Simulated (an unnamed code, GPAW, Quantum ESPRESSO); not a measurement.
# The (001) face of SrAlSi (slab Sr3Al4Si4): surface electronic structure, part 2 of 3

Wanted: the bands by layer, the work function or ionisation potential, and valence spectra of the (001) face of SrAlSi (slab Sr3Al4Si4).

unnamed code, Quantum ESPRESSO 7.5 and GPAW 26.7.0; DFT, LDA, plane-wave PAW, default files, scalar-relativistic (the session's first sound run).

So far, work function, upper face (eV): step 3 (relaxing the atoms) 4.77.

## (4) Bands by layer

This is the main run. States are solved along the surface zone's path and weighed by where they lie along the normal, since photoemission sees the top layers.

The input, input.yaml:

```yaml
crystal:
  lattice:
    - [4.2497802178, 0.0, 0.0]
    - [-2.1248901089, 3.6804176291, 0.0]
    - [0.0, 0.0, 28.33848827]
  atoms:
    - { symbol: Al, position: [0.3333333333, 0.6666666667, 0.7527481587] }
    - { symbol: Si, position: [0.6666666667, 0.3333333333, 0.7424647392] }
    - { symbol: Sr, position: [0.0, 0.0, 0.6682803203] }
    - { symbol: Al, position: [0.3333333333, 0.6666666667, 0.584328706] }
    - { symbol: Si, position: [0.6666666667, 0.3333333333, 0.584328706] }
    - { symbol: Sr, position: [0.0, 0.0, 0.5] }
    - { symbol: Al, position: [0.3333333333, 0.6666666667, 0.415671294] }
    - { symbol: Si, position: [0.6666666667, 0.3333333333, 0.415671294] }
    - { symbol: Sr, position: [0.0, 0.0, 0.3317196797] }
    - { symbol: Al, position: [0.3333333333, 0.6666666667, 0.2472518413] }
    - { symbol: Si, position: [0.6666666667, 0.3333333333, 0.2575352608] }
kpoints:
  mp_grid: { grid: [12, 12, 1] }
scf:
  occupations: { method: fermi_dirac, width: 0.05 }
  n_extra_bands: 15
hamiltonian:
  xc: lda
  pseudopotentials: { kind: paw }
output:
  forces: true
  write_potential: true
  volumetric_format: []
  efg: { contact_densities: true }
  dos:
    projected: true
    de: 0.05
    e_range: [-30, 12]
    method: { smearing: { sigma: 0.15, scheme: gaussian } }
  eigenstates:
    kpoints:
      - [0.33333333, 0.33333333, 0.0]
      - [0.3125, 0.3125, 0.0]
      - [0.29166667, 0.29166667, 0.0]
      - [0.27083333, 0.27083333, 0.0]
      - [0.25, 0.25, 0.0]
      - [0.22916667, 0.22916667, 0.0]
      # [... 30 more points ...]
      - [0.375, 0.25, 0.0]
      - [0.35416667, 0.29166667, 0.0]
    e_range: [-8.0, 4.0]
    unfold:
      supercell_matrix: [[1, 0, 0], [0, 1, 0], [0, 0, 1]]
      layers:
        axis: 3
        edges: [0.114933, 0.373695, 0.373795, 0.626204, 0.626304, 0.893898]
```

Command:

```bash
$ dft run input.yaml --threads 4 --pin off --max-ram 12288MiB --backend cpu --events-out ev --progress --plain --runs-dir out
```

The job ended after 17 s (4 threads of Intel Xeon 6975P-C (Granite Rapids), shared host; peak memory 1.2 GiB).

Numbers from this step:

- share of occupied states in no projected shell: 0.0198 of the occupied states in the window
- DOS at the Fermi level: 3.806 states/eV/cell

A(k,E), total over k along the path and E. Zero: Fermi level.

Ten even steps from '0' (0.0 eV⁻¹) to '9' (9.6 eV⁻¹), each cell a mean:
```
333324655699788666331000002233
001123346666457743332100022210
000133334578987544544333533000
012322233224543221122343332100
321002222121111223201222202233
000221100000100001342101121000
555310000013641000013444434555
221332102445244332002455433222
322001354487887634775333212233
012223335752114555312355642110
000153333322112331245543223000
233324435300000244110000231332
100231353111211134300000003101
223102221111111112320000000222
210022300000000000223000000012
001323000000000000031310000000
432320000000000000002123333334
333100000000000000000232223333
000000000000000000000001110001
000000000000000000000000000000
333100000000000000000012334333
331231000000000000003321101333
```
Columns: k along the path (Å⁻¹) from 0 to 2.33; rows upwards: E (eV) from -7.7 to 2.76.

A(k,E), top over k along the path and E. Zero: Fermi level.

Ten even steps from '0' (0.00 eV⁻¹) to '9' (3.15 eV⁻¹), each cell a mean:
```
221213556789788545431000002112
001113234555455543232200032100
000132222245765434555443641000
013311122111211111112344322210
432001111111111111100111001344
000111000000100000122100121000
665200000015862000001234445666
111442102556256553113554432111
111002365352224435997533111111
000114533631012532101245631000
000153113212222140111100034000
345411134200000125100000001554
100000341011211013300000000001
000003200000110000330000000000
000042000000000000024000000000
002410000000000000001520000000
553000000000000000000035555556
000000000000000000000000000000
000000000000000000000000000000
000000000000000000000000000000
555200000000000000000024556555
000352000000000000005531100000
```
Columns: k along the path (Å⁻¹) from 0 to 2.33; rows upwards: E (eV) from -7.7 to 2.76.

A(k,E), middle over k along the path and E. Zero: Fermi level.

Values in eV⁻¹, 12 rows by 16 columns, each cell a mean:
```
1.4 1.5 1.4 2.3 2.0 2.8 1.9 2.7 3.3 1.5 1.0 0.4 0.1 0.2 1.2 1.4
0.1 0.4 1.2 1.3 2.5 3.6 4.3 4.0 1.8 1.3 1.0 0.7 0.7 1.3 0.8 0.1
0.2 0.3 0.6 1.4 1.1 0.7 1.3 0.9 1.4 1.7 0.9 0.9 1.2 0.9 0.5 0.2
1.3 1.4 0.9 0.2 0.1 0.1 0.3 0.2 0.1 0.4 1.5 1.6 1.3 1.0 0.9 1.3
1.7 0.9 0.4 0.5 0.7 2.7 4.0 3.5 1.9 0.6 0.5 0.7 1.6 1.5 1.7 1.8
0.2 0.7 1.2 1.4 2.1 2.0 0.5 1.2 1.7 2.2 2.6 3.2 2.6 1.1 0.4 0.2
0.2 0.6 2.1 1.9 2.1 0.8 0.4 0.4 1.7 1.4 0.6 0.2 0.4 1.7 0.9 0.2
1.8 1.6 0.3 1.4 1.0 0.7 0.8 0.7 0.7 1.5 0.4 0.0 0.0 0.1 1.2 1.8
0.1 0.1 1.6 0.6 0.0 0.0 0.0 0.0 0.0 0.2 1.6 0.3 0.1 0.1 0.1 0.1
1.9 1.9 0.4 0.0 0.0 0.0 0.0 0.0 0.0 0.0 0.1 1.7 1.8 1.7 1.9 1.9
0.1 0.1 0.0 0.0 0.0 0.0 0.0 0.0 0.0 0.0 0.0 0.1 0.2 0.2 0.1 0.1
1.9 0.6 0.0 0.0 0.0 0.0 0.0 0.0 0.0 0.0 0.0 0.0 0.2 0.3 1.2 1.9
```
Columns: k along the path (Å⁻¹) from 0 to 2.33; rows upwards: E (eV) from -7.7 to 2.76.

Peaks of A(k,E) at the labelled points: for each region the eleven nearest the zero at most, each over 6 % of that point's highest, and the highest may be left out; weight and spread sum the levels within three half widths or 0.3 eV, so near peaks share levels. Peaks of the spectral function, the first 40 of 92 rows:

```csv
point,weight on,E (eV),A (1/eV),weight near the peak,rms spread of levels (eV)
K,total,-2.92,11.12,2,0.019
K,total,-1.46,6.64,2,0.126
K,total,-1.2,6.723,2,0.126
K,total,-0.68,6.773,1,0
K,total,-0.34,8.602,3,0.061
K,total,-0.22,11.4,3,0.061
K,total,0.72,8.273,2,0.041
K,total,0.78,8.137,2,0.041
K,total,2.5,9.993,2,0.027
K,top,-2.92,5.108,0.923,0.019
K,top,-1.46,0.862,0.291,0.125
K,top,-1.2,1.114,0.291,0.125
K,top,-0.68,0.977,0.134,0
K,top,-0.22,4.981,1.116,0.052
K,top,0.72,3.804,0.92,0.041
K,top,0.78,3.721,0.92,0.041
K,top,2.52,1.959,0.378,0.027
K,middle,-3.72,5.452,0.843,0
K,middle,-2.92,0.908,0.153,0.018
K,middle,-1.46,4.911,1.417,0.126
K,middle,-1.2,4.489,1.417,0.126
K,middle,-0.68,4.814,0.731,0
K,middle,-0.34,4.145,0.766,0.053
K,middle,0.72,0.663,0.159,0.041
K,middle,0.8,0.695,0.159,0.041
K,middle,2.48,6.272,1.242,0.027
Γ,total,-1.46,7.213,3,0.108
Γ,total,-1.24,14.29,5,0.142
Γ,total,-1.08,14.2,4,0.08
Γ,total,-0.44,25.41,4,0.005
Γ,total,0.4,6.537,1,0
Γ,total,1,9.231,2,0.035
Γ,total,1.04,9.291,2,0.035
Γ,total,1.42,13.66,4,0.126
Γ,total,1.56,9.039,6,0.171
Γ,total,1.72,10.53,5,0.123
Γ,total,1.82,15.45,5,0.123
Γ,top,-1.46,2.02,0.392,0.093
Γ,top,-1.24,0.75,0.506,0.164
Γ,top,-1.08,0.896,0.198,0.079
```

The DOS has structure finer than the step of the table below, so its rows give means over 1 eV, whole bins alone (the curve runs from -19.4 to 2.52 eV). Peaks (eV: height): total -17.2: 44.1, -8.0: 5.85, -1.6: 8.97, 1.8: 10.4; Si 3p -5.0: 2.10, -1.6: 5.63, 1.8: 1.87; Al 3p -2.5: 2.26, -1.6: 2.53, -0.9: 2.18, 1.7: 2.87; Si 3s -8.0: 3.12, -7.3: 2.13, 1.7: 0.884; Al 3s -8.3: 0.914, -5.7: 1.29, -5.0: 1.73, 1.8: 1.49.

* holds the states left over by the projection beside any projected weight of its own. DOS against E, zero at the Fermi level; means over each step; 7 of 9 lines; values in states/eV/cell:

```csv
E (eV),total,Si 3p,Al 3p,Si 3s,Al 3s,Sr 4d*,Sr 5s
-18,1.07,0.00929,0.0156,0.00180,0.00327,0,0.00157
-17,16.9,0.133,0.176,0.0212,0.0286,0,0.0225
-16,0,0,0,0,0,0,0
-15,0,0,0,0,0,0,0
-14,0,0,0,0,0,0,0
-13,0,0,0,0,0,0,0
-12,0,0,0,0,0,0,0
-11,0,0,0,0,0,0,0
-10,0.0739,6.7e-4,0.00186,0.0324,0.0200,1.6e-4,0.0182
-9,1.81,0.0608,0.190,0.857,0.457,0.00506,0.211
-8,4.33,0.177,0.926,2.28,0.716,0.0195,0.146
-7,1.78,0.0582,0.470,1.03,0.166,0.0124,0.0201
-6,1.10,0.500,0.0841,0.0382,0.427,0.00795,0.0335
-5,3.08,1.36,0.320,0.222,1.06,0.0283,0.0533
-4,2.41,1.06,0.491,0.240,0.476,0.0307,0.0931
-3,4.35,2.12,1.36,0.197,0.314,0.0746,0.243
-2,7.00,4.04,2.15,0.110,0.177,0.207,0.232
-1,5.99,3.43,1.94,0.0269,0.0554,0.339,0.151
0,3.77,1.19,1.40,0.112,0.162,0.758,0.117
1,4.38,0.829,1.51,0.285,0.432,1.11,0.198
2,7.26,1.25,2.01,0.563,0.904,2.11,0.409
```

Sums over each group's atoms; a table of it gives point samples, which can step over narrow peaks. The DOS of the group by E, zero at the Fermi level; 7 of 21 lines; values in states/eV:

```csv
E (eV),other layers: Si 3p,other layers: Al 3p,layer 3: Si 3p,layer 1: Si 3p,layer 3: Al 3p,other layers: Si 3s,layer 1: Al 3p
-18,3.1e-6,5.4e-6,3.1e-6,0,5.3e-6,0,0
-17,0.0641,0.0752,0.0257,0.0383,0.0414,0.00884,0.0338
-16,0,0,0,0,0,0,0
-15,0,0,0,0,0,0,0
-14,0,0,0,0,0,0,0
-13,0,0,0,0,0,0,0
-12,0,0,0,0,0,0,0
-11,0,0,0,0,0,0,0
-10,0,3.8e-6,0,0,3.3e-6,1.7e-4,0
-9,0.0288,0.0857,0.0276,0.00114,0.0827,0.383,0.00303
-8,0.107,0.583,0.0604,0.0465,0.433,1.37,0.150
-7,0.0247,0.284,5.7e-4,0.0242,4.3e-4,0.604,0.284
-6,0.120,0.0197,0.118,0.00229,0.0192,0.00574,4.8e-4
-5,0.890,0.194,0.289,0.600,0.0914,0.124,0.103
-4,0.456,0.200,0.235,0.222,0.133,0.111,0.0668
-3,0.913,0.629,0.638,0.275,0.476,0.0700,0.154
-2,1.86,1.01,1.15,0.712,0.602,0.0560,0.405
-1,1.68,0.984,0.309,1.37,0.335,0.0179,0.649
0,0.470,0.808,0.305,0.164,0.533,0.0612,0.275
1,0.446,0.800,0.296,0.150,0.351,0.137,0.449
2,0.643,0.946,0.267,0.376,0.395,0.243,0.552
```

Simulated valence spectra by photon energy, shown to 13 eV, since a deeper line would dwarf them at some energies; the 100 % can be that line's tail at the edge; this run's widths, added to any smearing of the DOS itself: Gaussian 0.35 eV, Lorentzian 0.05 eV plus 0.05 an eV of depth. Intensity against binding energy, zero at the Fermi level; values in % of the maximum within 13 eV:

```csv
binding energy (eV),21.2 eV,60 eV,1486.7 eV,5950 eV
-1,1.18,1.17,1.84,1.68
0,59.6,21.6,19.9,10.4
1,84.7,88.3,43.8,20.0
2,69.6,79.8,50.7,27.9
3,35.5,45.2,37.9,27.3
4,21.2,31.4,34.0,28.0
5,28.1,44.8,50.8,42.4
6,9.07,12.1,21.3,19.3
7,14.3,32.7,52.5,51.3
8,25.1,47.4,99.7,99.7
9,10.5,17.4,48.4,50.8
10,1.85,3.68,13.7,14.9
11,0.643,1.99,10.8,12.0
12,-,1.90,13.3,14.9
```

Maxima picked by a test of local sharpness, so broad peaks and shoulders can be missing; peaks within 0.45 eV of a curve's cut are left out. Valence peaks, by row:

```csv
photon energy (eV),binding energy (eV),height (% of the maximum within 13 eV),main shell,its share (%)
21.2,7.95,25.27,Si 3s,48.99
21.2,4.85,29.46,Si 3p,43.47
21.2,1.6,93.43,Sr 4d*,43.21
21.2,0.35,100,Sr 4d*,73.01
60,17.2,145.9,Sr 4p,98
60,7.85,48.54,Si 3s,61.6
60,4.85,47.94,Si 3p,52.08
60,1.6,100,Si 3p,71.83
60,1,88.46,Si 3p,72.12
1487,17.25,1374,Sr 4p,99.83
1487,7.95,100,Si 3s,75.16
1487,4.9,52.58,Al 3s,51.72
1487,3.45,36.72,Si 3p,28.83
1487,2.5,49.16,Si 3p,45
1487,1.65,57.51,Si 3p,58.65
5950,17.25,1552,Sr 4p,99.88
5950,8,100,Si 3s,76.28
5950,4.9,43.79,Al 3s,58.88
5950,3.5,28.99,Si 3s,31.79
5950,2.65,31.76,Si 3s,23.88
5950,1.8,28.58,Si 3p,33.87
5950,0.95,20.14,Si 3p,36.62
```

The planar mean, electrostatic potential oscillates, so the rows of the table below give means over windows of 2.36 Å about each position, cut where the curve ends. Its maxima inside the range that stand out by 2 % of the span (Å: eV): 8.3: -0.433, 10.6: 0.0281, 13.0: 0.124, 15.3: 0.124, 17.7: 0.0281, 20.1: -0.433. Its minima: 7.2: -9.24, 9.4: -13.5, 11.8: -9.91, 14.2: -13.7, 16.5: -9.91, 18.9: -13.5, 21.1: -9.24.

From the Fermi level. The planar mean, electrostatic potential by z; means over each step:

```csv
z (Å),"planar mean, electrostatic potential (eV)"
1.18,4.77
3.54,4.75
5.90,0.715
8.26,-5.91
10.62,-5.19
12.98,-5.21
15.34,-5.23
17.70,-5.16
20.06,-5.94
22.42,0.611
24.78,4.75
27.14,4.77
```

Shapes are the site's partial DOS without matrix elements, which overweights lines from ligand s bands. Intensity against emission energy less the core level's binding energy, zero at the Fermi level; read off at these points; 7 of 10 lines; values in % of the unpolarised maximum:

```csv
emission energy less the core level's binding energy (eV),Al K-beta,"Al K-beta, E along x","Al K-beta, E along y","Al K-beta, E along z","Al L2,3",Si K-beta,"Si K-beta, E along x"
-19.0,0.795,0.748,0.748,0.887,0.226,0.371,0.346
-18.0,2.42,2.17,2.17,2.93,0.705,0.978,0.863
-17.0,4.27,3.78,3.78,5.25,1.50,1.70,1.50
-16.0,1.34,1.27,1.27,1.47,0.397,0.623,0.588
-15.0,0.763,0.806,0.806,0.673,0.314,0.399,0.407
-14.0,0.690,0.795,0.795,0.478,0.364,0.378,0.406
-13.0,0.788,0.963,0.963,0.434,0.494,0.422,0.470
-12.0,1.05,1.34,1.34,0.454,0.764,0.517,0.594
-11.0,1.63,2.19,2.19,0.526,1.45,0.692,0.825
-10.0,3.45,4.82,4.82,0.690,4.91,1.10,1.38
-9.0,12.6,18.3,18.3,1.19,33.2,2.59,3.52
-8.0,34.8,51.3,51.3,2.01,53.5,4.83,6.76
-7.8,36.0,53.0,53.0,2.07,46.2,4.91,6.85
-7.0,23.6,34.4,34.4,1.97,17.1,4.81,6.52
-6.0,10.1,13.8,13.8,2.63,28.3,13.8,19.6
-5.0,18.5,24.6,24.6,6.23,95.9,31.9,45.9
-4.0,28.0,33.7,33.7,16.7,39.9,30.9,40.3
-3.0,62.6,67.1,67.1,53.5,22.3,52.1,57.4
-2.4,88.3,94.4,94.4,75.9,21.0,75.5,78.2
-2.0,94.2,92.6,92.6,97.4,16.2,88.4,79.8
-1.7,99.7,90.4,90.4,118,13.2,99.0,79.4
-1.0,90.0,51.7,51.7,166,6.61,79.6,49.9
-0.7,85.6,35.6,35.6,185,4.92,68.0,34.9
0.0,44.3,11.5,11.5,101,6.61,25.1,10.5
1.0,5.61,3.09,3.09,10.2,0.361,4.73,3.09
```

Sums over each group's atoms; left-over states aren't shared out by site. Site centres, by row:

```csv
group,element,shell,occupied states,centre of occupied part (eV),centre up to the window's top (eV)
layer 1,Al,3s,0.9943,-5.455,-3.389
layer 1,Al,3p,1.944,-3.178,-1.436
layer 1,Si,3s,1.284,-6.999,-5.746
layer 1,Si,3p,3.412,-2.3,-1.699
layer 2,Sr,5s,0.4276,-4.717,-2.587
layer 2,Sr,4p,5.855,-17.17,-17.17
layer 2,Sr,5p,0.1204,-4.388,-3.897
layer 3,Al,3s,0.9847,-6.08,-4.003
layer 3,Al,3p,2.529,-3.508,-2.108
layer 3,Si,3s,1.265,-7.574,-5.87
layer 3,Si,3p,3.467,-3.004,-2.291
middle,Sr,5s,0.4149,-4.68,-1.649
middle,Sr,4p,5.871,-17.36,-17.36
middle,Sr,5p,0.108,-4.429,-4.026
other layers,Al,3s,1.979,-5.766,-3.694
other layers,Al,3p,4.474,-3.365,-1.795
other layers,Si,3s,2.549,-7.284,-5.81
other layers,Si,3p,6.88,-2.655,-2
other layers,Sr,5s,0.4276,-4.717,-2.587
other layers,Sr,4p,5.855,-17.17,-17.17
other layers,Sr,5p,0.1204,-4.388,-3.897
```

Window up to 2.5 eV. Shell moments, by row:

```csv
element,shell,occupied states an atom,centre of occupied part (eV),rms width of occupied part (eV),centre up to the window's top (eV),rms width up to the window's top (eV)
Al,3s,0.9895,-5.766,2.423,-3.694,3.917
Al,3p,2.237,-3.365,3.247,-1.795,3.51
Si,3s,1.275,-7.284,1.951,-5.81,3.77
Si,3p,3.44,-2.655,2.246,-2,2.564
Sr,5s,0.4234,-4.705,3.496,-2.233,4.176
Sr,4p,5.86,-17.23,0.1525,-17.23,0.1525
Sr,5p,0.1163,-4.401,2.944,-3.937,3.233
Sr,4d*,0.343,-1.546,1.709,0.9402,1.611
```

Broadened DOS, unweighted empty DOS against E, zero at the Fermi level; read off at these points:

```csv
E (eV),"broadened DOS, unweighted empty DOS (states/eV/cell)"
-0.93,4.6e-5
-0.82,3.2e-4
-0.72,0.00177
-0.62,0.00813
-0.53,0.0309
-0.42,0.0971
-0.33,0.253
-0.23,0.552
-0.12,1.01
-0.03,1.59
0.07,2.18
0.17,2.67
0.28,3.05
0.38,3.33
0.47,3.57
0.57,3.77
0.68,3.95
0.78,4.12
0.88,4.27
0.97,4.39
1.07,4.48
1.18,4.63
1.27,4.94
1.38,5.49
1.48,6.28
1.57,7.14
1.68,7.85
1.77,8.15
1.88,7.95
1.98,7.37
```

The spectra weight each projected shell by its atomic cross section (Dirac–Hartree–Slater) and angular factor, for unpolarised light with the analyser at 45° from the beam. Broadening, on top of any smearing of the DOS itself: a Gaussian of 0.35 eV and a Lorentzian of 0.05 eV plus 0.05 times the binding energy (full widths), Fermi edge at 300 K. Each atom is damped by exp[−depth/(λ cos θ)], θ = 0° from the normal, λ from the universal curve. Curves are cut 10 eV under the photon energy, above any shell that the free atom's threshold puts out of reach, or at the lower edge of the window: 11.2 eV at 21.2 eV, 19.4 eV at 60 eV, 19.4 eV at 1486.7 eV and 19.4 eV at 5950 eV. A star in tables and legends marks shells that hold the states left over by the projection (2.0 % of the filled ones), a stand-in for orbitals that the files don't project on. Dipole terms alone, which is rough above 3 keV; no background, satellites or final-state effects.

How the area divides among the shells (%):

```csv
shell,21.2 eV,60 eV,1486.7 eV,5950 eV
Al 3s,8.0,7.0,3.6,3.2
Al 3p,11.1,13.0,1.1,0.3
Si 3s,8.6,11.8,7.1,6.7
Si 3p,32.2,32.7,3.7,1.1
Sr 4p,0.0,34.8,83.2,87.5
Sr 4d*,39.2,0.2,0.7,0.2
```

Regions along c: top from 17.7 to 25.3 Å, middle from 10.6 to 17.7 Å.

States with weight above 0.08 nearest the zero at K of the zone, within the window kept, -8.0 to 2.8 eV (levels that the program groups as degenerate share a row):

```csv
E (eV),"weight, total","weight, top","weight, middle"
-1.46,1.00,0.13,0.75
-1.20,1.00,0.17,0.67
-0.68,1.00,0.13,0.73
-0.34,1.00,0.19,0.61
-0.24,1.00,0.47,0.06
-0.20,1.00,0.45,0.09
0.71,1.00,0.46,0.07
0.80,1.00,0.46,0.09
2.47,1.00,0.15,0.69
2.52,1.00,0.23,0.55
```

States with weight above 0.08 nearest the zero at Γ of the zone, within the window kept, -8.0 to 2.8 eV (levels that the program groups as degenerate share a row):

```csv
E (eV),"weight, total","weight, top","weight, middle"
-1.47,1.00,0.31,0.38
-1.24,2.00,0.08,1.83
-1.08,2.00,0.11,1.77
-0.44,2.00,0.97,0.07
-0.43,2.00,0.94,0.11
0.39,1.00,0.24,0.51
0.98,1.00,0.09,0.81
1.05,1.00,0.16,0.68
1.41,2.00,0.18,1.64
1.56,1.00,0.34,0.33
```

States with weight above 0.08 nearest the zero at M of the zone, within the window kept, -8.0 to 2.8 eV (levels that the program groups as degenerate share a row):

```csv
E (eV),"weight, total","weight, top","weight, middle"
-1.51,1.00,0.48,0.03
-0.99,1.00,0.21,0.57
-0.72,1.00,0.43,0.14
-0.61,1.00,0.27,0.47
-0.33,1.00,0.29,0.42
-0.19,1.00,0.40,0.20
0.43,1.00,0.12,0.75
0.92,1.00,0.34,0.32
1.30,1.00,0.37,0.27
1.36,1.00,0.46,0.08
```

The largest force component on a free atom is 0.006 eV/Å, so the atoms are at rest for these settings too. At the Fermi level the DOS is 3.81 states/eV a cell.

(Continued in part 3 of 3.)

[Logs are printed without paths, hosts, clocks, repeated set-up lines and the standing remarks that a program may print on its own settings, such as how far it seeks lower states.]

[Hosts, paths, dates, database ids (printed as entryN), source tags and the programs' standing remarks are cut or masked in the printed files.]

[Maps of the electrostatic potential energy from the unnamed code leave out the sawtooth potential of an applied field or a dipole correction, so their vacuum need not be flat; work functions include it.]
